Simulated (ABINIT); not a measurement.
# In2O3 (R-3c): changed settings of a GW run in ABINIT, part 2 of 2

A base run on In2O3 (R-3c), then changed inputs.

ABINIT 10.8.3; LDA and many-body steps on it, plane waves. Known limits of the many-body steps: not at the basis limit; exchange with frozen shells missing; no spin-orbit coupling; coarse k mesh.

So far. Step 2 (Screening, 2×2×2 mesh, 114 bands, screening to 87.1 eV): Local fields lower ε∞ by 4 %. On a Γ-centred mesh this coarse the value itself is usually too large, while a short band sum pulls it down. Step 3 (Base): The gap on the mesh goes from 1.23 eV to 1.70 eV, a correction of +0.47 eV.

**6. No symmetry in the self-energy**

Level of this step: G0W0 on LDA, plane waves, norm-conserving pseudopotentials (ABINIT).

run.abi

```
acell 3*1.0 Angstrom
rprim 
  2.743499999981 1.583960463511 4.836666666700
  -2.743499999981 1.583960463511 4.836666666700
  0.000000000000 -3.167920927022 4.836666666700
ntypat 2
znucl 49 8
natom 10
typat 1 1 1 1 2 2 2 2 2 2
xred 
  0.357310000000 0.357310000000 0.357310000000
  0.142690000000 0.142690000000 0.142690000000
  0.642690000000 0.642690000000 0.642690000000
  0.857310000000 0.857310000000 0.857310000000
  0.548000000000 0.952000000000 0.250000000000
  0.250000000000 0.548000000000 0.952000000000
  0.952000000000 0.250000000000 0.548000000000
  0.452000000000 0.048000000000 0.750000000000
  0.750000000000 0.452000000000 0.048000000000
  0.048000000000 0.750000000000 0.452000000000
pp_dirpath "pseudos"
pseudos "In.upf, O.upf"
ecut 36
ngkpt 2 2 2
nshiftk 1
shiftk 0 0 0
kptopt 1
chksymbreak 0
istwfk *1
occopt 1
irdwfk 1
optdriver 4
nband 114
gwcalctyp 0
ecutsigx 36
symsigma 0
nkptgw 2
kptgw 
  0.5000000000 0.5000000000 0.0000000000
  0.0000000000 0.0000000000 0.0000000000
bdgw 
  43 46
  43 46
ecuteps 3.2
irdscr 1
ppmodel 1
indata_prefix "in"
outdata_prefix "out"
tmpdata_prefix "tmp"
```

Started as:

```bash
$ OMP_NUM_THREADS=1 mpirun -n 4 abinit run.abi > log
```

The log of the run:

```text
.Version 10.8.3 of ABINIT. v10.8.2 released Aug 2026.

 Symmetries : space group R-3 c (#167); Bravais hR (rhombohedral)
[... echo of the input left out ...]
== DATASET  1 ==================================================================
-   mpi_nproc: 4, omp_nthreads: 1 (-1 if OMP is not activated)

--- !DatasetInfo
iteration_state: {dtset: 1, }
dimensions: {natom: 10, nkpt: 4, mband: 114, nsppol: 1, nspinor: 1, nspden: 1, mpw: 8820, }
cutoff_energies: {ecut:  36.0, pawecutdg:  -1.0, }
[...]
Band     E0 <VxcDFT>   SigX SigC(E0)      Z dSigC/dE  Sig(E)    E-E0       E
[...]
45   5.600 -14.401 -10.335  -2.716   0.835  -0.198 -13.273   1.128   6.728
       46   9.833 -13.060  -8.065  -3.272   0.836  -0.196 -11.619   1.441  11.274

== END DATASET(S) ==============================================================
================================================================================

 -outvars: echo values of variables after computation  --------
           etotal      0.0000000000E+00
            nband         114
             nkpt           4
          spgroup         167
 [... the other variables as echoed above ...]

 Calculation completed.
```

Wall time 10 s (4 MPI ranks of Intel Xeon Platinum 8559C (Emerald Rapids), shared host); peak memory 1.3 GiB.

Numbers from this step:

```
G0W0 gap on the points computed              : 1.701 eV
starting gap on the mesh                     : 1.233 eV
k of the valence top                         : 0, 0, 0
k of the conduction bottom                   : 0, 0, 0
least direct G0W0 gap on the computed points : 1.701 eV
```

Against G0W0 in ABINIT (2×2×2 mesh, 114 bands, screening to 87.1 eV, Godby-Needs plasmon pole), the gap moves by −0.001 eV.

**7. Exchange cutoff**

run.abi: that of step 6 with these lines changed.

```diff
@@ -34,4 +34,4 @@
 gwcalctyp 0
-ecutsigx 36
-symsigma 0
+ecutsigx 10.8
+symsigma 1
 nkptgw 2
```

The log of the run:

```text
.Version 10.8.3 of ABINIT. v10.8.2 released Aug 2026.

 Symmetries : space group R-3 c (#167); Bravais hR (rhombohedral)
[... echo of the input left out ...]
== DATASET  1 ==================================================================
-   mpi_nproc: 4, omp_nthreads: 1 (-1 if OMP is not activated)

--- !DatasetInfo
iteration_state: {dtset: 1, }
dimensions: {natom: 10, nkpt: 4, mband: 114, nsppol: 1, nspinor: 1, nspden: 1, mpw: 8820, }
cutoff_energies: {ecut:  36.0, pawecutdg:  -1.0, }
electrons: {nelect:   8.80000000E+01, charge:   0.00000000E+00, occopt:   1.00000000E+00, tsmear:   1.00000000E-02, }

 SIGMA: Calculation of the GW corrections

 Based on a program developped by R.W. Godby, V. Olevano, G. Onida, and L. Reining.
 Incorporated in ABINIT by V. Olevano, G.-M. Rignanese, and M. Torrent.
.Using double precision arithmetic ; gwpc =  8

[... cell and pseudopotentials left out ...]
--------------------------------------------------------------------------------

 ==== K-mesh for the wavefunctions ====
 Number of points in the irreducible wedge :     4
[... list of points left out ...]
 Together with 12 symmetry operations and time-reversal symmetry
 yields     8 points in the full Brillouin Zone.

 ==== Q-mesh for screening function ====
 Number of points in the irreducible wedge :     4
[... list of points left out ...]
 Together with 12 symmetry operations and time-reversal symmetry
 yields     8 points in the full Brillouin Zone.

 vcoul_init : cutoff-mode = AUXILIARY_FUNCTION
 q-points for optical limit:   1
     1)      0.000010    0.000020    0.000030
 setmesh: FFT mesh size selected  =    48x   48x   48
          total number of points  =       110592

 Number of electrons calculated from density =   88.0000; Expected =   88.0000
[...]
number of omega for Sigma on real axis              0
 max omega for Sigma on real axis  [eV]           0.00
 zcut for avoiding poles [eV]                     0.10

 EPSILON^-1 parameters (SCR file):
 dimension of the eps^-1 matrix on file            235
 dimension of the eps^-1 matrix used               235
 number of plane-waves for wavefunctions          8773
 number of bands                                   114
 number of q-points in IBZ                           4
 number of frequencies                               2
 number of real frequencies                          1
 number of imag frequencies                          1

 matrix elements of self-energy operator (all in [eV])

 Perturbative Calculation

--- !SelfEnergy_ee
iteration_state: {dtset: 1, }
kpoint     : [   0.500,    0.500,    0.000, ]
spin       : 1
KS_gap     :    5.124
QP_gap     :    6.177
Delta_QP_KS:    1.053
data: !SigmaeeData |
     Band     E0 <VxcDFT>   SigX SigC(E0)      Z dSigC/dE  Sig(E)    E-E0       E
       43   4.318 -20.181 -23.924   4.926   0.783  -0.277 -19.255   0.926   5.244
       44   4.367 -20.067 -24.042   5.035   0.781  -0.280 -19.239   0.828   5.195
       45   9.491 -16.769 -11.731  -2.741   0.819  -0.221 -14.888   1.881  11.372
[...]
--- !SelfEnergy_ee
iteration_state: {dtset: 1, }
kpoint     : [   0.000,    0.000,    0.000, ]
spin       : 1
KS_gap     :    1.246
QP_gap     :    1.366
Delta_QP_KS:    0.120
data: !SigmaeeData |
     Band     E0 <VxcDFT>   SigX SigC(E0)      Z dSigC/dE  Sig(E)    E-E0       E
[...]
45   5.600 -14.401 -10.276  -2.716   0.835  -0.198 -13.224   1.177   6.777
       46   9.833 -13.060  -7.974  -3.272   0.836  -0.196 -11.544   1.517  11.350

== END DATASET(S) ==============================================================
================================================================================

 -outvars: echo values of variables after computation  --------
           etotal      0.0000000000E+00
            nband         114
             nkpt           4
          spgroup         167
 [... the other variables as echoed above ...]

 Calculation completed.
```

It took 6.7 s on 4 MPI ranks; peak memory 1.1 GiB.

This step gave:

| Item | Value |
| --- | --- |
| G0W0 gap on the points computed | 1.366 eV |
| starting gap on the mesh | 1.233 eV |
| k of the valence top | 0, 0, 0 |
| k of the conduction bottom | 0, 0, 0 |
| Z at the valence top | 0.785 |
| Z at the conduction bottom | 0.835 |
| least direct G0W0 gap on the computed points | 1.366 eV |

**8. Contour deformation on a plasmon-pole file**

run.abi: that of step 7 with these lines changed.

```diff
@@ -33,4 +33,4 @@
 nband 114
-gwcalctyp 0
-ecutsigx 10.8
+gwcalctyp 2
+ecutsigx 36
 symsigma 1
@@ -45,3 +45,2 @@
 irdscr 1
-ppmodel 1
 indata_prefix "in"
```

The log of the run:

```text
.Version 10.8.3 of ABINIT. v10.8.2 released Aug 2026.

 Symmetries : space group R-3 c (#167); Bravais hR (rhombohedral)
================================================================================
 Values of the parameters that define the memory need of the present run
     intxc =       0    ionmov =       0      iscf =       7    lmnmax =       6
     lnmax =       6     mgfft =      60  mpssoang =       3    mqgrid =    3001
     natom =      10  nloc_mem =       1    nspden =       1   nspinor =       1
    nsppol =       1      nsym =      12    n1xccc =    2501    ntypat =       2
    occopt =       1   xclevel =       1
-    mband =         114        mffmem =           1         mkmem =           1
       mpw =        8820          nfft =      216000          nkpt =           4
================================================================================
  Rough estimation (10% accuracy) of disk space for files :
================================================================================

--------------------------------------------------------------------------------
------------- Echo of variables that govern the present computation ------------
--------------------------------------------------------------------------------
 -outvars: echo values of preprocessed input variables --------
            acell      1.8897261259E+00  1.8897261259E+00  1.8897261259E+00 Bohr

             bdgw          43      46      43      46
      chksymbreak           0
             ecut      3.60000000E+01 Hartree
          ecuteps      3.20000000E+00 Hartree
         ecutsigx      3.60000000E+01 Hartree
          ecutwfn      3.60000000E+01 Hartree
-          fftalg         312
        gwcalctyp           2
           irdscr           1
[...]
setmesh: FFT mesh size selected  =    60x   60x   60
          total number of points  =       216000

 Number of electrons calculated from density =   88.0000; Expected =   88.0000
 average of density, n =  0.103404
 r_s =    1.3217
 omega_plasma =   31.0188 [eV]

 === KS Band Gaps ===
  >>>> For spin  1
   Minimum direct gap =   1.2457 [eV], located at k-point      :   0.0000  0.0000  0.0000
   Fundamental gap    =   1.2325 [eV], Top of valence bands at :   0.5000  0.5000  0.0000
                                       Bottom of conduction at :   0.0000  0.0000  0.0000
 SIGMA fundamental parameters:
 CONTOUR DEFORMATION
 number of plane-waves for SigmaX                 8773
 number of plane-waves for SigmaC and W            235
 number of plane-waves for wavefunctions          8773
 number of bands                                   114
 number of independent spin polarizations            1
 number of spinorial components                      1
 number of k-points in IBZ                           4
 number of q-points in IBZ                           4
 number of symmetry operations                      12
 number of k-points in BZ                            8
 number of q-points in BZ                            8
 number of frequencies for dSigma/dE                 9
 frequency step for dSigma/dE [eV]                0.25
 number of omega for Sigma on real axis              0
 max omega for Sigma on real axis  [eV]           0.00
 zcut for avoiding poles [eV]                     0.10

 EPSILON^-1 parameters (SCR file):
 dimension of the eps^-1 matrix on file            235
 dimension of the eps^-1 matrix used               235
 number of plane-waves for wavefunctions          8773
 number of bands                                   114
 number of q-points in IBZ                           4
 number of frequencies                               2
 number of real frequencies                          1
 number of imag frequencies                          1

 matrix elements of self-energy operator (all in [eV])

 Perturbative Calculation

--- !ERROR
message: |
    Fatal error

--- !ERROR
message: |
    Fatal error

--- from the log ---
Fatal error
```

The job ended after 4 s (4 MPI ranks; peak memory 1.2 GiB).

The run stopped with an error after 4 s.

The fault put into this input: contour deformation on a plasmon-pole file.

**9. Screening cutoff above the file's**

run.abi: that of step 8 with these lines changed.

```diff
@@ -33,3 +33,3 @@
 nband 114
-gwcalctyp 2
+gwcalctyp 0
 ecutsigx 36
@@ -43,4 +43,5 @@
   43 46
-ecuteps 3.2
+ecuteps 12.8
 irdscr 1
+ppmodel 1
 indata_prefix "in"
```

The log of the run:

```text
.Version 10.8.3 of ABINIT. v10.8.2 released Aug 2026.

 Symmetries : space group R-3 c (#167); Bravais hR (rhombohedral)
[... echo of the input left out ...]
== DATASET  1 ==================================================================
-   mpi_nproc: 4, omp_nthreads: 1 (-1 if OMP is not activated)

--- !DatasetInfo
iteration_state: {dtset: 1, }
dimensions: {natom: 10, nkpt: 4, mband: 114, nsppol: 1, nspinor: 1, nspden: 1, mpw: 8820, }
cutoff_energies: {ecut:  36.0, pawecutdg:  -1.0, }
electrons: {nelect:   8.80000000E+01, charge:   0.00000000E+00, occopt:   1.00000000E+00, tsmear:   1.00000000E-02, }

 SIGMA: Calculation of the GW corrections

 Based on a program developped by R.W. Godby, V. Olevano, G. Onida, and L. Reining.
 Incorporated in ABINIT by V. Olevano, G.-M. Rignanese, and M. Torrent.
.Using double precision arithmetic ; gwpc =  8

[... cell and pseudopotentials left out ...]
--------------------------------------------------------------------------------

 ==== K-mesh for the wavefunctions ====
 Number of points in the irreducible wedge :     4
[... list of points left out ...]
 Together with 12 symmetry operations and time-reversal symmetry
 yields     8 points in the full Brillouin Zone.

 ==== Q-mesh for screening function ====
 Number of points in the irreducible wedge :     4
[... list of points left out ...]
 Together with 12 symmetry operations and time-reversal symmetry
 yields     8 points in the full Brillouin Zone.

 vcoul_init : cutoff-mode = AUXILIARY_FUNCTION
 q-points for optical limit:   1
     1)      0.000010    0.000020    0.000030
 setmesh: FFT mesh size selected  =    60x   60x   60
          total number of points  =       216000

 Number of electrons calculated from density =   88.0000; Expected =   88.0000
[...]
number of omega for Sigma on real axis              0
 max omega for Sigma on real axis  [eV]           0.00
 zcut for avoiding poles [eV]                     0.10

 EPSILON^-1 parameters (SCR file):
 dimension of the eps^-1 matrix on file            235
 dimension of the eps^-1 matrix used               235
 number of plane-waves for wavefunctions          8773
 number of bands                                   114
 number of q-points in IBZ                           4
 number of frequencies                               2
 number of real frequencies                          1
 number of imag frequencies                          1

 matrix elements of self-energy operator (all in [eV])

 Perturbative Calculation

--- !SelfEnergy_ee
iteration_state: {dtset: 1, }
kpoint     : [   0.500,    0.500,    0.000, ]
spin       : 1
KS_gap     :    5.124
QP_gap     :    6.339
Delta_QP_KS:    1.215
data: !SigmaeeData |
     Band     E0 <VxcDFT>   SigX SigC(E0)      Z dSigC/dE  Sig(E)    E-E0       E
       43   4.318 -20.181 -24.384   4.926   0.783  -0.277 -19.615   0.566   4.884
       44   4.367 -20.067 -24.485   5.035   0.781  -0.280 -19.585   0.482   4.849
       45   9.491 -16.769 -11.956  -2.741   0.819  -0.221 -15.072   1.697  11.188
[...]
--- !SelfEnergy_ee
iteration_state: {dtset: 1, }
kpoint     : [   0.000,    0.000,    0.000, ]
spin       : 1
KS_gap     :    1.246
QP_gap     :    1.702
Delta_QP_KS:    0.457
data: !SigmaeeData |
     Band     E0 <VxcDFT>   SigX SigC(E0)      Z dSigC/dE  Sig(E)    E-E0       E
[...]
45   5.600 -14.401 -10.335  -2.716   0.835  -0.198 -13.273   1.128   6.728
       46   9.833 -13.060  -8.065  -3.272   0.836  -0.196 -11.619   1.441  11.274

== END DATASET(S) ==============================================================
================================================================================

 -outvars: echo values of variables after computation  --------
           etotal      0.0000000000E+00
            nband         114
             nkpt           4
          spgroup         167
 [... the other variables as echoed above ...]

 Calculation completed.
```

Elapsed: 7.9 s, on 4 MPI ranks; peak memory 1.3 GiB; 31 s of CPU time.

The run ended normally, though the input holds a fault or crude settings.

The fault put into this input: screening cutoff above the file's. It printed a gap of 1.70 eV, the value of the sound run: the program fell back on what its files hold, so an unchanged gap is no proof of convergence.

**10. Side by side**

Times are wall times on 4 MPI ranks of Intel Xeon Platinum 8559C (Emerald Rapids), shared host, good to a factor of about two. A run's time includes the screening step that it read.

```tsv
run	mesh	bands	screening cutoff (eV)	DFT gap (eV)	gap on the mesh (eV)	direct (eV)	ε∞ used	time
base	2×2×2	114	87.1	1.233	1.702	1.702	8.02	53 s
scissors in G	2×2×2	114	87.1	1.233	1.752	1.752	8.02	53 s
smaller part of the screening matrix	2×2×2	114	21.8	1.233	2.472	2.472	8.02	51 s
no symmetry in the self-energy	2×2×2	114	87.1	1.233	1.701	1.701	8.02	56 s
exchange cutoff	2×2×2	114	87.1	1.233	1.366	1.366	8.02	53 s
```

**11. Summary of results**

| Property | Result |
| --- | --- |
| base | 1.702 eV |
| scissors in G | 1.752 eV |
| smaller part of the screening matrix | 2.472 eV |
| no symmetry in the self-energy | 1.701 eV |
| exchange cutoff | 1.366 eV |
| known limits | not at the basis limit; exchange with frozen shells missing; no spin-orbit coupling; coarse k mesh |

Scissors in G: +0.050 eV against base (keys changed: mbpt_sciss). Smaller part of the screening matrix: +0.770 eV against base (keys changed: ecuteps). No symmetry in the self-energy: −0.001 eV against base (keys changed: symsigma). Exchange cutoff: −0.336 eV against base (keys changed: ecutsigx). Bands and cutoff are finite, so the gap is not at the basis limit. The miss can reach some tenths of an eV and take either sign; the mesh is an error of its own. In the G0W0 runs levels were corrected at 2 k points alone, so a gap called «on the mesh» is the least over those, and an edge elsewhere would be missed. The 2×2×2 mesh is coarse for this cell, which bears on the long-range parts of exchange and screening. The norm-conserving file of at least one element keeps a d shell over frozen s and p shells of the same row. Exchange with those shells is missing from the self-energy, an error of 0.3 to 0.9 eV in cases checked, whose sign depends on which edge lies on those atoms. The many-body steps are scalar-relativistic: spin-orbit coupling is not in them.

[Paths, hosts, dates, memory and timing lines, banners, echoed tables and standing remarks are left out of the program output.]

[Logs are printed without paths, hosts, clocks, repeated set-up lines and the standing remarks that a program may print on its own settings, such as how far it seeks lower states.]

[Runs of the session that timed out or met a known fault of the program may be left out.]

[Hosts, paths, dates, database ids (printed as entryN), source tags and the programs' standing remarks are cut or masked in the printed files.]

[G0W0 gaps are taken among the corrected bands and points alone; a level outside them can change the order at an edge.]

[Where the unnamed code stands beside ABINIT at settings called matched, ABINIT's density can come from a denser mesh and the files from another edition; pairs whose starting gaps differed by over 0.03 eV were left out, so agreement reads better than it is.]
